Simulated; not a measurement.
# How well the gap of MoS2 (P6_3/mmc) can be computed, part 2 of 2

The study climbs from cheap functionals to G0W0 on MoS2 (P6_3/mmc) and then asks what each convergence step is worth.

Density functionals, hybrids, G0W0, plane waves, PAW. Known limits of the many-body steps: not at the basis limit; no spin-orbit coupling; coarse k mesh.

So far. Step 11 (G0W0, 6×6×2 mesh, 394 empty bands, screening to 138 eV): Against the run with 6×6×2 mesh, 139 empty bands, screening to 69 eV, the gap moves by +0.07 eV.

The database entry behind the starting cell differs from later determinations by our own check (about 0.3 % long), so it need not match the best structure at ambient conditions.

In doubt: masses and optical values from hybrid runs of this build are listed as unsure (step 13), which bears on the screening that GW takes from such a start.

### Step 12. G0W0, 6×6×2 mesh, 848 empty bands, screening to 230 eV

The input, input.yaml:

```yaml
crystal:
  lattice:
    - [3.169, 0.0, 0.0]
    - [-1.5845, 2.7444345046, 0.0]
    - [0.0, 0.0, 12.324]
  atoms:
    - { symbol: Mo, position: [0.3333333333, 0.6666666667, 0.25] }
    - { symbol: Mo, position: [0.6666666667, 0.3333333333, 0.75] }
    - { symbol: S, position: [0.3333333333, 0.6666666667, 0.623] }
    - { symbol: S, position: [0.6666666667, 0.3333333333, 0.123] }
    - { symbol: S, position: [0.3333333333, 0.6666666667, 0.877] }
    - { symbol: S, position: [0.6666666667, 0.3333333333, 0.377] }
kpoints:
  mp_grid: { grid: [6, 6, 2] }
hamiltonian:
  xc: pbe
scf:
  occupations: { method: fixed }
gw:
  n_empty_bands: 848
  ecut_chi: 230.0
  qp_bands: [v2, c2]
  qp_kpoints: band_edges
  screening: { model: contour_deformation }
```

On the command line:

```
$ dft run input.yaml --threads 3 --pin off --max-ram 64512MiB --backend cuda --events-out ev --progress --plain --runs-dir out --devices 1 --max-vram 24GiB  # rebuilt from the run's record
```

It took 39 s on 1 × NVIDIA H100 80GB HBM3 (shared by 3 runs) with 3 threads of AMD EPYC 7R13 (Zen 3), shared host; peak memory 3.2 GiB; 70 s of CPU time.

Numbers from this step:

```yaml
bands_summed: 874
rpa_eps_infinity_on_this_mesh_eigenvalues: 6.224, 14.93, 14.93
plane_waves_in_the_screening_matrix: 835
q_points_in_the_mesh: 72
g0w0_gap_on_the_mesh: 1.264 eV
k_of_the_valence_top: 0, 0, 0
k_of_the_conduction_bottom: 0.1667, 0.1667, 0
starting_gap_on_the_mesh: 0.8857 eV
z_at_the_valence_top: 0.7341
z_at_the_conduction_bottom: 0.7452
least_direct_g0w0_gap_on_the_computed_points: 2.081 eV
```

Against the run with 6×6×2 mesh, 394 empty bands, screening to 138 eV, the gap moves by +0.03 eV.

Limits: finite bands, cutoff and mesh; no spin-orbit coupling; coarse k mesh. v1 is the top filled band, c1 the lowest empty one. The levels before and after the correction (eV, zero at the valence-band top of each column):

```
           conduction bottom  valence top
Kohn-Sham               0.89         0.00
     G0W0               1.26         0.00
```

```
                        level  occupation  energy (eV)
Kohn-Sham                Γ v2           2       -1.147
Kohn-Sham                Γ v1           2        0.000
Kohn-Sham             Γ c1-c2           0        2.098
Kohn-Sham  (0.167 0.167 0) v2           2       -1.484
Kohn-Sham  (0.167 0.167 0) v1           2       -1.456
Kohn-Sham  (0.167 0.167 0) c1           0        0.886
Kohn-Sham  (0.167 0.167 0) c2           0        1.625
     G0W0                Γ v2           2       -1.148
     G0W0                Γ v1           2        0.000
     G0W0             Γ c1-c2           0        2.540
     G0W0  (0.167 0.167 0) v2           2       -1.476
     G0W0  (0.167 0.167 0) v1           2       -1.424
     G0W0  (0.167 0.167 0) c1           0        1.264
     G0W0  (0.167 0.167 0) c2           0        2.079
```

How the two edges are built up, in eV (the quasiparticle level is the starting level plus Σx plus Σc less Vxc):

```
      run               edge  start      Σx     Σc     Vxc     Z     QP
165 bands        valence top  10.90  -19.74   0.90  -19.18  0.74  11.23
165 bands  conduction bottom  11.78  -13.37  -3.57  -17.56  0.75  12.40
420 bands        valence top  10.90  -19.74   0.50  -19.18  0.74  10.84
420 bands  conduction bottom  11.78  -13.37  -3.89  -17.56  0.75  12.08
874 bands        valence top  10.90  -19.74   0.33  -19.18  0.73  10.67
874 bands  conduction bottom  11.78  -13.37  -4.04  -17.56  0.75  11.93
```

### Step 13. G0W0@HSE06, 6×6×2 mesh, 848 empty bands, screening to 230 eV

The same correction from a different start measures what one shot leaves open.

This step: G0W0 on HSE06, plane waves, PAW.

input.yaml, as its differences from that of step 12:

```diff
@@ -15,3 +15,3 @@
 hamiltonian:
-  xc: pbe
+  xc: hse06
 scf:
```

Run time: 2.2 min. Hardware: 1 × NVIDIA H100 80GB HBM3 (shared by 3 runs) with 3 threads; peak memory 3.4 GiB.

Numbers from this step:

| Property | Result |
| --- | --- |
| bands summed | 874 |
| RPA ε∞ on this mesh (eigenvalues) | 5.125, 11.83, 11.83 |
| plane waves in the screening matrix | 835 |
| G0W0 gap on the mesh | 1.480 eV |
| k of the valence top | 0, 0, 0 |
| k of the conduction bottom | 0.1667, 0.1667, 0 |
| starting gap on the mesh | 1.444 eV |
| least direct G0W0 gap on the computed points | 2.233 eV |

Against the run with 6×6×2 mesh, 848 empty bands, screening to 230 eV on PBE, the gap moves by +0.22 eV, while the start moved by +0.56 eV.

### Step 14. G0W0@PBE, 6×6×2 mesh, 848 empty bands, screening to 230 eV, plasmon pole

A plasmon pole stands in for the full frequency dependence of the screening; this run shows what that costs in accuracy.

This step: G0W0 on PBE, plane waves, PAW.

input.yaml, as its differences from that of step 13:

```diff
@@ -15,3 +15,3 @@
 hamiltonian:
-  xc: hse06
+  xc: pbe
 scf:
@@ -23,2 +23,2 @@
   qp_kpoints: band_edges
-  screening: { model: contour_deformation }
+  screening: { model: godby_needs }
```

It took 78 s on 1 × NVIDIA H100 80GB HBM3 (shared by 3 runs) with 3 threads; peak memory 6.4 GiB; 2.4 min of CPU time.

This step gave:

```yaml
bands_summed: 874
plasmon_pole_fit_frequency: 25.86 eV
rpa_eps_infinity_on_this_mesh_eigenvalues: 6.224, 14.93, 14.93
plane_waves_in_the_screening_matrix: 835
g0w0_gap_on_the_mesh: 1.267 eV
k_of_the_valence_top: 0, 0, 0
k_of_the_conduction_bottom: 0.1667, 0.1667, 0
starting_gap_on_the_mesh: 0.8857 eV
least_direct_g0w0_gap_on_the_computed_points: 2.155 eV
```

Against the run with 6×6×2 mesh, 848 empty bands, screening to 230 eV, the gap moves by +0.003 eV.

### Step 15. G0W0@PBE, 6×6×2 mesh, 1258 empty bands, screening to 299 eV, hard PAW files

Other atomic data (hard PAW) test the pseudisation: the cutoff goes from 420 to 510 eV, with the same valence electrons. Bands and screening cutoff change too, so the step is no clean test of the files.

input.yaml, as its differences from that of step 14:

```diff
@@ -16,2 +16,3 @@
   xc: pbe
+  pseudopotentials: { kind: paw, source: dft }
 scf:
@@ -19,6 +20,6 @@
 gw:
-  n_empty_bands: 848
-  ecut_chi: 230.0
+  n_empty_bands: 1258
+  ecut_chi: 299.0
   qp_bands: [v2, c2]
   qp_kpoints: band_edges
-  screening: { model: godby_needs }
+  screening: { model: contour_deformation }
```

The job ended after 79 s (1 × NVIDIA H100 80GB HBM3 (shared by 3 runs) with 3 threads; peak memory 5.6 GiB; 2.4 min of CPU time).

Numbers from this step:

| Item | Value |
| --- | --- |
| bands summed | 1284 |
| RPA ε∞ on this mesh (eigenvalues) | 6.221, 14.89, 14.89 |
| plane waves in the screening matrix | 1265 |
| G0W0 gap on the mesh | 1.275 eV |
| k of the valence top | 0, 0, 0 |
| k of the conduction bottom | 0.1667, 0.1667, 0 |
| starting gap on the mesh | 0.8860 eV |
| least direct G0W0 gap on the computed points | 2.061 eV |

Against the run with 6×6×2 mesh, 848 empty bands, screening to 230 eV, the gap moves by +0.011 eV.

### Step 16. G0W0@r2SCAN, 6×6×2 mesh, 848 empty bands, screening to 230 eV

This step: G0W0 on r2SCAN, plane waves, PAW.

input.yaml, as its differences from that of step 15:

```diff
@@ -15,4 +15,3 @@
 hamiltonian:
-  xc: pbe
-  pseudopotentials: { kind: paw, source: dft }
+  xc: r2scan
 scf:
@@ -20,4 +19,4 @@
 gw:
-  n_empty_bands: 1258
-  ecut_chi: 299.0
+  n_empty_bands: 848
+  ecut_chi: 230.0
   qp_bands: [v2, c2]
```

The job ended after 53 s (1 × NVIDIA H100 80GB HBM3 (shared by 3 runs) with 3 threads; peak memory 3.6 GiB; 98 s of CPU time).

This step gave:

```
bands summed                                 : 874
RPA ε∞ on this mesh (eigenvalues)            : 5.768, 13.86, 13.86
plane waves in the screening matrix          : 835
G0W0 gap on the mesh                         : 1.334 eV
k of the valence top                         : 0, 0, 0
k of the conduction bottom                   : 0.1667, 0.1667, 0
starting gap on the mesh                     : 0.9903 eV
least direct G0W0 gap on the computed points : 2.128 eV
```

Against the run with 6×6×2 mesh, 848 empty bands, screening to 230 eV on HSE06, the gap moves by −0.15 eV, while the start moved by −0.45 eV.

### Step 17. The ladder

Times are wall times on 1 × NVIDIA H100 80GB HBM3 (shared by 3 runs) with 3 threads of AMD EPYC 7R13 (Zen 3), shared host, good to a factor of about two. G0W0 rows are gaps on the mesh, lowered by the amount that the mesh misses the start's edges, a rough step that assumes the same correction there.

```
                                   level  gap (eV)  least direct gap (eV)     time
                                     PBE      0.88                   1.65    4.1 s
                                     LDA      0.81                   1.65      6 s
                                 PBE+SOC      0.88                   1.62    6.5 s
                                  r2SCAN      0.99                   1.76    8.1 s
                                   HSE06      1.44                   2.12     31 s
                                    PBE0      2.11                   2.78     19 s
                                DDH-PBE0      1.27                   2.02     28 s
              G0W0@PBE (139 empty bands)      1.17                      -     21 s
              G0W0@PBE (394 empty bands)      1.24                      -     16 s
              G0W0@PBE (848 empty bands)      1.26                      -     39 s
            G0W0@HSE06 (848 empty bands)      1.48                      -  2.2 min
G0W0@PBE (848 empty bands, plasmon pole)      1.27                      -     78 s
   G0W0@PBE (1258 empty bands, hard PAW)      1.27                      -     79 s
           G0W0@r2SCAN (848 empty bands)      1.33                      -     53 s
```

### Step 18. Adding up the best estimate

```
                                                                   term      eV  running total (eV)
                                             G0W0 on the mesh, top rung   1.264               1.264
to the limit, by a line in one over the bands through the two top rungs  +0.027               1.291
                                            spin-orbit change, from PBE  −0.005               1.285
```

Changes that are not added in, each against a run with equal bands and cutoff:

```
                                 change      eV
                            start HSE06   +0.22
plasmon pole in place of full frequency  +0.003
                           start r2SCAN   +0.07
```

### Step 19. Outcome

```yaml
pbe_gap: 0.88 eV, indirect
hse06: 1.44 eV
pbe0: 2.11 eV
ddh_pbe0: 1.27 eV
g0w0_top_rung_on_the_mesh: 1.26 eV
best_estimate_g0w0_pbe_with_spin_orbit_change: 1.29 eV
gw_settings_of_the_top_rung: 6×6×2 mesh, 848 empty bands, screening to 230 eV
known_limits: one-shot GW, static lattice; one k mesh, untested; coarse k mesh
```

**Reading.** The best estimate for G0W0@PBE is 1.29 eV, indirect by PBE+SOC, against 0.88 eV at the start (both with spin-orbit coupling). The pair of rungs below gives a limit −0.01 eV away. On hard PAW files with 1284 bands the gap on the mesh is 1.27 eV, against a limit of 1.29 eV on default PAW files; that run is itself short of its own limit, so the pair doesn't isolate the files. Of the changes left open the largest, +0.22 eV, comes from starting at HSE06. Among the functionals DDH-PBE0 comes nearest: −0.02 eV from the estimate without its spin-orbit term (1.29 eV). That ranking leans on the start chosen for G0W0. The RPA ε∞ on the GW mesh averages 12.0 against 12.4 from perturbation theory, which takes a denser mesh of its own and holds the xc response as well. All runs took 9.1 min, 76 % of it in G0W0. The 6×6×2 mesh is coarse for this cell (its supercell is 19 Å along the shortest edge). The RPA ε∞ on it, from the PBE start, is 6.22 and 14.93; such meshes misread the long-range screening, most where the gap is narrow.

[Paths, hosts, dates, memory and timing lines, banners, echoed tables and standing remarks are left out of the program output.]

[Logs are printed without paths, hosts, clocks, repeated set-up lines and the standing remarks that a program may print on its own settings, such as how far it seeks lower states.]

[Runs of the session that timed out or met a known fault of the program may be left out.]

[Cells called generated may have been cut or substituted from an entry of the Crystallography Open Database or the Materials Project.]

[Hosts, paths, dates, database ids (printed as entryN), source tags and the programs' standing remarks are cut or masked in the printed files.]
